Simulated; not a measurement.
Computed results, one entry a study.

```json
{"subject": "La3In: spectral function in the small cell's zone", "lattice_ang": [[5.11, 0.0, 0.0], [0.0, 5.11, 0.0], [0.0, 0.0, 5.11]], "atoms": [["La", 0.5, 0.5, 0.0], ["La", 0.5, 0.0, 0.5], ["La", 0.0, 0.5, 0.5], ["In", 0.0, 0.0, 0.0]], "method": "DFT, LDA+U, plane-wave PAW, default files, scalar-relativistic", "program": "unnamed code", "settings": "cutoff 420 eV, 8×8×8 k-mesh, Fermi-Dirac occupations, smearing width 0.05 eV, photon energies (21.2, 60, 400, 1486.7, 5950) eV, gaussian fwhm 0.15 eV, lorentzian fwhm at zero 0.1 eV, lorentzian slope 0.05 eV per eV, sample temperature 77 K, light unpolarised, analyser angle 54.7 deg from the beam (unpolarised) or the polarisation (linear), emission gaussian fwhm 0.3 eV, DOS k mesh 10×10×10, DOS method tetrahedron, spectral half width 0.08 eV, supercell matrix ([-1, 1, 1], [1, -1, 1], [1, 1, -1]), primitive lattice ([0.0, 2.555, 2.555], [2.555, 0.0, 2.555], [2.555, 2.555, 0.0]) Å, paw", "cost": "1 run, 5.5 s in all on 4 threads of AMD EPYC 9R45, shared host (the runs of this entry)", "notes": "The database entry behind the starting cell differs from later determinations by our own check (about 0.6 % long). The program’s warnings: filled band counts differ across k points. At 1486.7 eV the valence spectrum has its highest listed peak within 13 eV at 0.8 eV (La 5d), and the deeper In 4d line at 13.8 eV is higher still (without the spin–orbit splitting that a measurement shows). Spin–orbit coupling is left out, which matters for the heavy atoms here.", "results": {"least_gap_of_the_main_run_on_its_meshes_and_path": "under 0.05 eV or none", "weight_of_the_stored_levels_near_the_edges_6_ev_each_way_at_most_held_by_levels_of_under_half_a_state": "60 %, in 8.2 levels a point", "strongest_listed_peak_within_13_ev_of_the_zero_at_1486p7_ev": "0.8 eV binding, mostly La 5d", "strongest_listed_peak_within_13_ev_of_the_zero_at_21p2_ev": "0.8 eV binding, mostly La 5d"}}
```

[Logs are printed without paths, hosts, clocks, repeated set-up lines and the standing remarks that a program may print on its own settings, such as how far it seeks lower states.]

[Hosts, paths, dates, database ids (printed as entryN), source tags and the programs' standing remarks are cut or masked in the printed files.]

[Maps of the electrostatic potential energy from the program leave out the sawtooth potential of an applied field or a dipole correction, so their vacuum need not be flat; work functions include it.]
